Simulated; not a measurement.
# Charge state +1 of H_S in ZnS (F-43m), part 2 of 2

Wanted: the geometry of H_S at charge +1 in ZnS (F-43m), and the states that it brings. We take a cell of 54 host atoms with 1 S taken out and 1 H put in.

Plane-wave PAW DFT, r2SCAN; relaxation and single points of a defect supercell at fixed charge in a uniform background.

So far: Set-up; Geometry, r2SCAN.

## (3) Single point

Level of this step: plane-wave PAW DFT, r2SCAN; single point of a charged defect supercell on the structure relaxed with r2SCAN; PAW set soft_1.

Defect states can disperse in a cell of this size, so the energy is taken again at a 2×2×2 shifted mesh, on the relaxed structure. This run also reports how far each state near the gap is spread.

The sampling is now a 2×2×2 shifted mesh.

qp1.point/input.yaml

```yaml
crystal:
  checkpoint: "../qp1.relax.run"
  host: checkpoint
total_charge: 1
basis:
  ecutwfc: 500
  xc_grid: 2
hamiltonian:
  xc: r2scan
  pseudopotentials: { kind: paw, paw: { folder: soft_1 } }
kpoints:
  mp_grid: { grid: [2, 2, 2], shift: [0.5, 0.5, 0.5] }
scf:
  occupations: { method: fermi_dirac, width: 0.01 }
  max_iter: 80
output:
  forces: true
  eigenvalues: true
  charged_corrections:
    epsilon: 6.09
    static_epsilon: 9.21
    defect_position: [0.25, 0.583333, 0.583333]
  eigenstates: { localisation: true }
  populations: true
  band_densities: [{ bands: [v1, v1] }, { bands: [c1, c1] }]
  write_density: true
  write_potential: true
  volumetric_format: npy
checkpoint:
  read: "../qp1.relax.run"
  write: "../qp1.point.run"
  compress: false
  write_wavefunctions: false
  write_every: 100000
```

Started as:

```
dft run input.yaml --threads 4 --pin off --max-ram 15073MiB --backend cpu --events-out ev --progress --plain --runs-dir out
```

Numbers of over 12 decimals in the logs are rounded to 6 here.

Output:

```text
[...]
crystal.checkpoint: the structure is that of <dir>, a `relax` run, at its step 10: its result, under r2scan at a charge of 1 e; 54 atoms read, 0 with a starting moment; crystal.structure_sha256 for this input is
[...]
Crystal: 54 atoms, lattice volume = 1057.178 Å³
Basis set: ecut = 500 eV, 26813 PW (Γ), exchange–correlation on 180×180×180 points (8 copies of the dense FFT grid, shifted against one another)
Bands: 294, of which v1, the nominal top of the filled ones, is band 240 counted from 1 (239 counted from 0)
Symmetry: 1 space group operations
[...]
k-points: 4 of 8 (time reversal used)
[...]
Stability of the state it starts from, as read at its close in the unpolarized treatment: not read negative (Ritz values of 1 − χ₀K, real part plus size of imaginary part, from 1.1 to 1.1, by its mixing steps under no symmetry)
[...]
SCF iter   9: F=-113416.829283 eV  HF=-113416.829283 eV  |F-HF|=1.34e-8  |Δ(HF+E_count)|=   3.44e-8  Δρ=1.43e-6  dr2=2.29e-8  dr2_τ=3.18e-10  ethr=2.08e-11  ⟨swp⟩=9.0  Hψ=8448  notcnv=0
SCF 1 converged in 9 iterations: F = -113416.829283 eV  dr2 = 2.29e-8
[...]
SCF converged after 9 iterations
Free energy (F): -113416.829283 eV
[...]
Internal energy: -113416.829283 eV  (E = F + TS)
E sigma→0 (E₀):  -113416.829283 eV
Fermi energy:    6.844488 eV
[...]
--- Forces (eV/Å), atoms counted from 1 ---
  atom   1  Zn     0.01980055     0.00915380     0.00771994
  atom   2  S     -0.01619869    -0.01178598    -0.01135723
  [... 1 atom left out ...]
  atom   4  S     -0.01733067    -0.03348440    -0.00379448
  [... 1 atom left out ...]
  atom   6  S      0.01877688    -0.01118388    -0.00648600
  [... 3 atoms left out ...]
  atom  10  H      0.00037183     0.00037251    -0.05524139
  [... 6 atoms left out ...]
  atom  17  Zn    -0.01338710     0.04985976     0.00145771
  [... 4 atoms left out ...]
  atom  22  S     -0.02306146     0.00105709     0.01399380
  [... 6 atoms left out ...]
  atom  29  Zn     0.04916515    -0.02065396    -0.00238855
  [... 3 atoms left out ...]
  atom  33  Zn    -0.02751628    -0.03638138     0.06237835
  [... 1 atom left out ...]
  atom  35  Zn     0.02704871     0.01423916     0.01143746
  [... 12 atoms left out ...]
  atom  48  S     -0.02346775     0.02511846    -0.00601698
  [... 3 atoms left out ...]
  atom  52  S     -0.00352470    -0.01531046     0.01095878
  [... 2 atoms left out ...]
  max |Σ_I F_I| component: 1.76e-4 eV/Å
--- Charged-cell corrections in eV (Makov–Payne, q = +1.000 e, ε = 6.090 of the electrons, 9.210 with the ions) ---
[...]
E_corr1          = +0.335193  (monopole, q²α_M/2εL)
  F Makov-Payne    = n/a  (the rows are of the electrons' constant alone; dft place-levels tells what screens the charge)
[...]
--- Band table (eV) ---
[...]
[... further k-points left out ...]
--- Löwdin populations: 54 sites ---
  site symbol       q [e]
     0     Zn     10.6707
     1      S      7.1249
  [... 1 atom left out ...]
     3      S      7.1265
  [... 1 atom left out ...]
     5      S      7.1262
  [... 3 atoms left out ...]
     9      H      1.5911
  [... 6 atoms left out ...]
    16     Zn     10.6833
  [... 4 atoms left out ...]
    21      S      7.1122
  [... 6 atoms left out ...]
    28     Zn     10.6832
  [... 3 atoms left out ...]
    32     Zn     10.7063
  [... 1 atom left out ...]
    34     Zn     10.7059
  [... 12 atoms left out ...]
    47      S      7.1262
  [... 3 atoms left out ...]
    51      S      7.1123
  [... 2 atoms left out ...]
  spilling = 0.010378 (of n_electrons = 480.000000)
--- Band densities, each state counted as filled ---
  window                                       electrons  max residual (eV)  cut levels
  bands: [v1, v1]                               2.000000             2.3e-9           0
  bands: [c1, c1]                               2.000000             3.8e-4           0
```

The job ended after 3.3 min (4 threads of Arm Neoverse V2, shared host; peak memory 7.1 GiB).

In the SCF lines HF is the Harris–Foulkes energy and dr2 the Hartree energy of the density residual, in eV; the loop may stop once dr2 is under the threshold and the program's other checks hold. Hψ counts applications of the Hamiltonian.

Under r2SCAN at a 2×2×2 shifted mesh the largest force component on this structure is 0.06 eV/Å.

From eigenstates.tsv, first k-point; energies on the run's zero. The participation number counts the atoms that a state is spread over, of 54; bands count from 0.

```csv
spin,band,energy (eV),occupation,participation,largest share on,share
both,234,4.735,2.00,35.8,S52,0.05
both,235,4.859,2.00,38.6,S38,0.05
both,236,4.887,2.00,38.3,S6,0.05
both,237,4.916,2.00,40.4,S52,0.04
both,238,5.291,2.00,36.0,S42,0.05
both,239,5.309,2.00,36.9,S42,0.05
both,240,8.510,0.00,42.7,Zn35,0.08
both,241,8.971,0.00,16.8,Zn35,0.18
both,242,9.093,0.00,9.3,Zn17,0.19
both,243,9.248,0.00,29.2,Zn35,0.12
both,244,9.367,0.00,28.8,Zn33,0.12
```

Under r2SCAN at the first k-point of a 2×2×2 shifted mesh, the highest filled state is spread over 37 of 54 atoms, and the lowest empty one, 3.20 eV above it, is spread over 43 of 54 atoms.

Valence electrons by atom (Löwdin), nearest atoms first, with the excess over far atoms of the same element, which can also hold differences between inequivalent host sites (the log counts sites from 0):

```
atom  distance from the centre (Å)  electrons  excess
 H10                          0.66      1.591       -
Zn29                          2.15     10.683   0.009
Zn17                          2.15     10.683   0.009
Zn33                          2.82     10.706   0.032
Zn35                          2.84     10.706   0.032
 S22                          3.68      7.112  -0.013
 S52                          3.69      7.112  -0.013
  S6                          3.78      7.126   0.001
```

Smooth density of the highest filled band in the ac plane at fractional y = 0.583, through the centre, with atoms of S and H within 0.45 Å of it.

Ten steps, logarithmic in the rise over the least value, from '0' (0.00 × 1e-2 Å⁻³) to '9' (1.25 × 1e-2 Å⁻³), each cell a mean:
```
22346897542123579987422335788764
41025786366411357865653113677445
64102454688641124568986311357788
86310123688752002468997420135799
76420002356642000246776420013567
44321000123332111112444311111234
34221000001222244431134323554312
36521110000012357775224435788641
02322332100001357987411224799863
21112344311001135664421013577534
64111233321100012367864100135798
86310122222110001468986310025899
76410011222211100146776410003578
55311111222222221013454311211245
55333443222233444321244324554224
56446776421233567753135545787632
23346897542123467875312335799863
41135786366322346753542124677555
74112455688641123456764201356798
86310124688752101357875310135899
76410002456542000135665310013578
54311100123321122112333100111245
55333432013432455532134323443224
56445775312443578875235534677532
```
Columns run along a (11.4 Å), rows up along c (11.4 Å). Atoms in or near the plane, at fractional coordinates: S at (0.25, 0.25), H at (0.21, 0.62), S at (0.25, 0.92), S at (0.59, 0.25), S at (0.59, 0.58), S at (0.58, 0.92), S at (0.92, 0.25), S at (0.92, 0.58), S at (0.92, 0.92).

Smooth density of the lowest empty band in the ac plane at fractional y = 0.583, through the centre, with atoms of S and H within 0.45 Å of it.

Values in units of 1e-2 Å⁻³, 13 rows by 16 columns, each cell a mean:
```
0.1 0.1 0.1 0.3 0.3 0.1 0.1 0.1 0.2 0.2 0.1 0.2 0.2 0.3 0.5 0.3
0.1 0.1 0.1 0.4 0.7 0.5 0.1 0.0 0.2 0.3 0.2 0.0 0.0 0.2 1.0 0.6
0.5 0.5 0.2 0.2 0.2 0.2 0.1 0.0 0.0 0.1 0.1 0.0 0.0 0.0 0.1 0.2
1.1 2.2 1.1 0.2 0.6 1.1 0.6 0.1 0.1 0.1 0.2 0.3 0.1 0.1 0.1 0.4
0.9 2.7 2.7 0.6 0.4 1.2 1.1 0.2 0.7 0.5 0.3 0.5 0.3 0.3 0.8 0.3
0.2 1.1 1.4 0.6 0.5 0.9 0.9 0.4 0.5 0.6 0.3 0.3 0.4 0.5 0.7 0.5
0.1 0.1 0.3 0.5 1.0 1.3 1.0 0.5 0.1 0.2 0.1 0.1 0.2 0.2 0.3 0.2
0.1 0.1 0.1 0.3 1.3 2.3 1.8 0.6 0.1 0.0 0.1 0.1 0.1 0.1 0.1 0.1
0.1 0.1 0.1 0.3 0.4 1.4 1.6 0.5 0.3 0.3 0.1 0.1 0.1 0.1 0.1 0.1
0.0 0.1 0.1 0.4 0.8 0.4 0.3 0.1 1.0 0.7 0.2 0.1 0.1 0.2 0.3 0.2
0.0 0.1 0.2 0.5 0.5 0.4 0.1 0.1 0.4 0.5 0.4 0.4 0.2 0.1 0.2 0.2
0.1 0.1 0.2 0.3 0.4 0.2 0.1 0.1 0.0 0.1 0.4 0.7 0.5 0.2 0.1 0.1
0.1 0.1 0.1 0.2 0.3 0.4 0.2 0.1 0.1 0.1 0.3 0.6 0.6 0.4 0.2 0.1
```
Columns run along a (11.4 Å), rows up along c (11.4 Å). Atoms in or near the plane, at fractional coordinates: S at (0.25, 0.25), H at (0.21, 0.62), S at (0.25, 0.92), S at (0.59, 0.25), S at (0.59, 0.58), S at (0.58, 0.92), S at (0.92, 0.25), S at (0.92, 0.58), S at (0.92, 0.92).

Electrostatic potential energy in the ac plane at fractional y = 0.583, through the centre, with atoms of S and H within 0.45 Å of it. With pseudopotentials it is smooth inside the atoms' cores, unlike the true potential.

Ten even steps from '_' (-36 eV) to '@' (10 eV), each cell a mean:
```
%%####%%%%**..__::**%%%%####%%%%==....--##%%######%%##--__..==%%
%%@@@@@@@@**........**%%@@@@@@%%++__....::##@@@@@@@@%%--__..__--
**@@@@@@@@@@++..____--%%@@@@@@@@%%--______++%%@@@@@@@@##::______
##@@@@@@@@@@@@##==--++%%@@@@@@@@@@%%**----**%%@@@@@@@@@@%%++----
%%@@@@@@@@@@@@@@@@%%%%%%@@@@@@@@@@@@@@%%%%%%@@@@@@@@@@@@@@@@%%%%
**##%%@@@@@@@@@@@@@@%%%%%%@@@@@@@@@@@@@@%%%%%%@@@@@@@@@@@@@@%%##
::::++%%@@@@@@@@@@@@@@%%##%%%%@@@@@@@@@@%%**++##%%@@@@@@@@@@%%++
::__..++%%@@@@@@@@@@@@%%%%%%%%%%%%####%%%%##==++##%%%%####%%%%##
##==--++%%%%%%@@@@@@@@@@@@@@@@%%++....--##%%%%##%%%%##--....==%%
%%%%%%%%@@%%##%%@@@@@@@@@@@@@@@@++__......##@@@@@@@@%%--__..__--
**@@@@@@@@@@@@@@@@@@@@@@@@@@@@@@%%==______==%%@@@@@@@@##::______
##@@@@@@@@@@@@@@@@@@@@@@@@@@@@@@@@%%**--::++%%@@@@@@@@@@%%++----
%%@@@@@@@@@@@@@@@@@@@@@@@@@@@@@@@@@@@@%%%%%%@@@@@@@@@@@@@@@@%%%%
%%%%@@@@@@@@@@@@@@@@@@@@@@@@@@@@@@@@@@@@%%%%%%@@@@@@@@@@@@@@%%%%
++**%%@@@@@@@@@@@@@@@@%%@@@@@@@@@@@@@@@@%%**++##@@@@@@@@@@@@%%**
++==**%%@@%%####%%@@%%####%%@@@@%%####%%%%##++++%%@@%%####%%%%%%
%%####%%%%**....::**%%%%####%%%%++....--##%%####%%%%##--__..++%%
%%@@@@@@@@**__......**%%%%%%%%%%++__......##@@@@@@@@%%::__..__==
##@@@@@@@@%%++..____--%%@@@@@@@@%%==______==%%@@@@@@@@##::____..
##@@@@@@@@@@@@##==--++%%@@@@@@@@@@%%**----++%%@@@@@@@@@@%%++--==
%%@@@@@@@@@@@@@@%%%%%%@@@@@@@@@@@@@@@@%%%%%%@@@@@@@@@@@@@@@@%%%%
%%%%@@@@@@@@@@@@@@%%%%%%@@@@@@@@@@@@@@@@%%%%%%@@@@@@@@@@@@@@%%%%
++**%%@@@@@@@@@@@@%%**++**%%@@@@@@@@@@@@%%**++##%%@@@@@@@@@@%%**
++==**%%%%%%####%%%%##====##%%%%%%##%%%%%%**==++##%%%%####%%%%%%
```
Columns run along a (11.4 Å; values clipped at the 3rd and 97th percentile), rows up along c (11.4 Å). Atoms in or near the plane, at fractional coordinates: S at (0.25, 0.25), H at (0.21, 0.62), S at (0.25, 0.92), S at (0.59, 0.25), S at (0.59, 0.58), S at (0.58, 0.92), S at (0.92, 0.25), S at (0.92, 0.58), S at (0.92, 0.92).

From the caveats of place-levels on the r2SCAN run of this state at a 2×2×2 shifted mesh, each cut to its opening words:

- charge +1: it parts from the run at its places by a charge that spreads by about 1.8 Å along one vector (1.6 Å or more is wide), by its potential at epsilon 6.09, taken [...]
- charge +1: its alignment with the host at atomic sites is doubtful: the mean over the far sites moves by -0.0828 eV from their farther parts to their nearer, more than [...]

## (4) What came out

```yaml
charge: +1
total_moment: none, the run has no spin polarisation
energy_gained_in_the_first_finished_relaxation_of_this_state_as_set_up: 1.02 eV, from the randomly displaced start
largest_displacement_from_the_ideal_sites: 0.66 Å
neighbours_of_h10: Zn 1.81, Zn 1.81, Zn 3.25, Zn 3.28, S 3.34, S 3.35, S 3.35, S 3.35 Å
move_of_h10_off_its_site: 0.66 Å
highest_filled_state_at_the_first_k_point: spread over 37 of 54 atoms
lowest_empty_state_at_the_first_k_point: 3.20 eV above it, spread over 43 of 54 atoms
```

In words: At charge +1 the cell relaxes by 1.02 eV from its start (a figure that depends in part on that start) in its first finished relaxation; after the last one (r2SCAN) atoms stand up to 0.66 Å from the ideal sites; at the first k-point the highest filled state is spread over 37 of 54 atoms and the lowest empty one lies 3.20 eV above it. place-levels (r2SCAN) holds charge +1 at 0 μB, and puts (+2/+1) at 0.00 eV (with band filling) and (+1/0) at 2.42 eV (no change of the lowest state) above the valence top, with a gap of 2.70 eV. The energy fell by 1.017 eV from the randomly displaced start; against the sites as typed, H10 ends farthest off, by 0.66 Å, once the mean shift is taken out. H10 ends 0.66 Å from where it was put, so the defect's name tells the start alone. Against a neutral run at the same places, place-levels reads the difference in charge as wide (1.85 Å where it is widest against the cell, wide from 1.62 Å); the carrier so read can be that of either run. What this leaves open: r2SCAN makes the gap too small and tends to spread out bound carriers.

[Logs are printed without paths, hosts, clocks, repeated set-up lines and the standing remarks that a program may print on its own settings, such as how far it seeks lower states.]

[Hosts, paths, dates, database ids (printed as entryN), source tags and the programs' standing remarks are cut or masked in the printed files.]

[A defect's name tells the site on which it was built; relaxed atoms can leave that site.]

[For some hosts the program warned that the k-mesh of the response run may be too coarse for force constants and the static dielectric constant; such warnings are not shown here.]
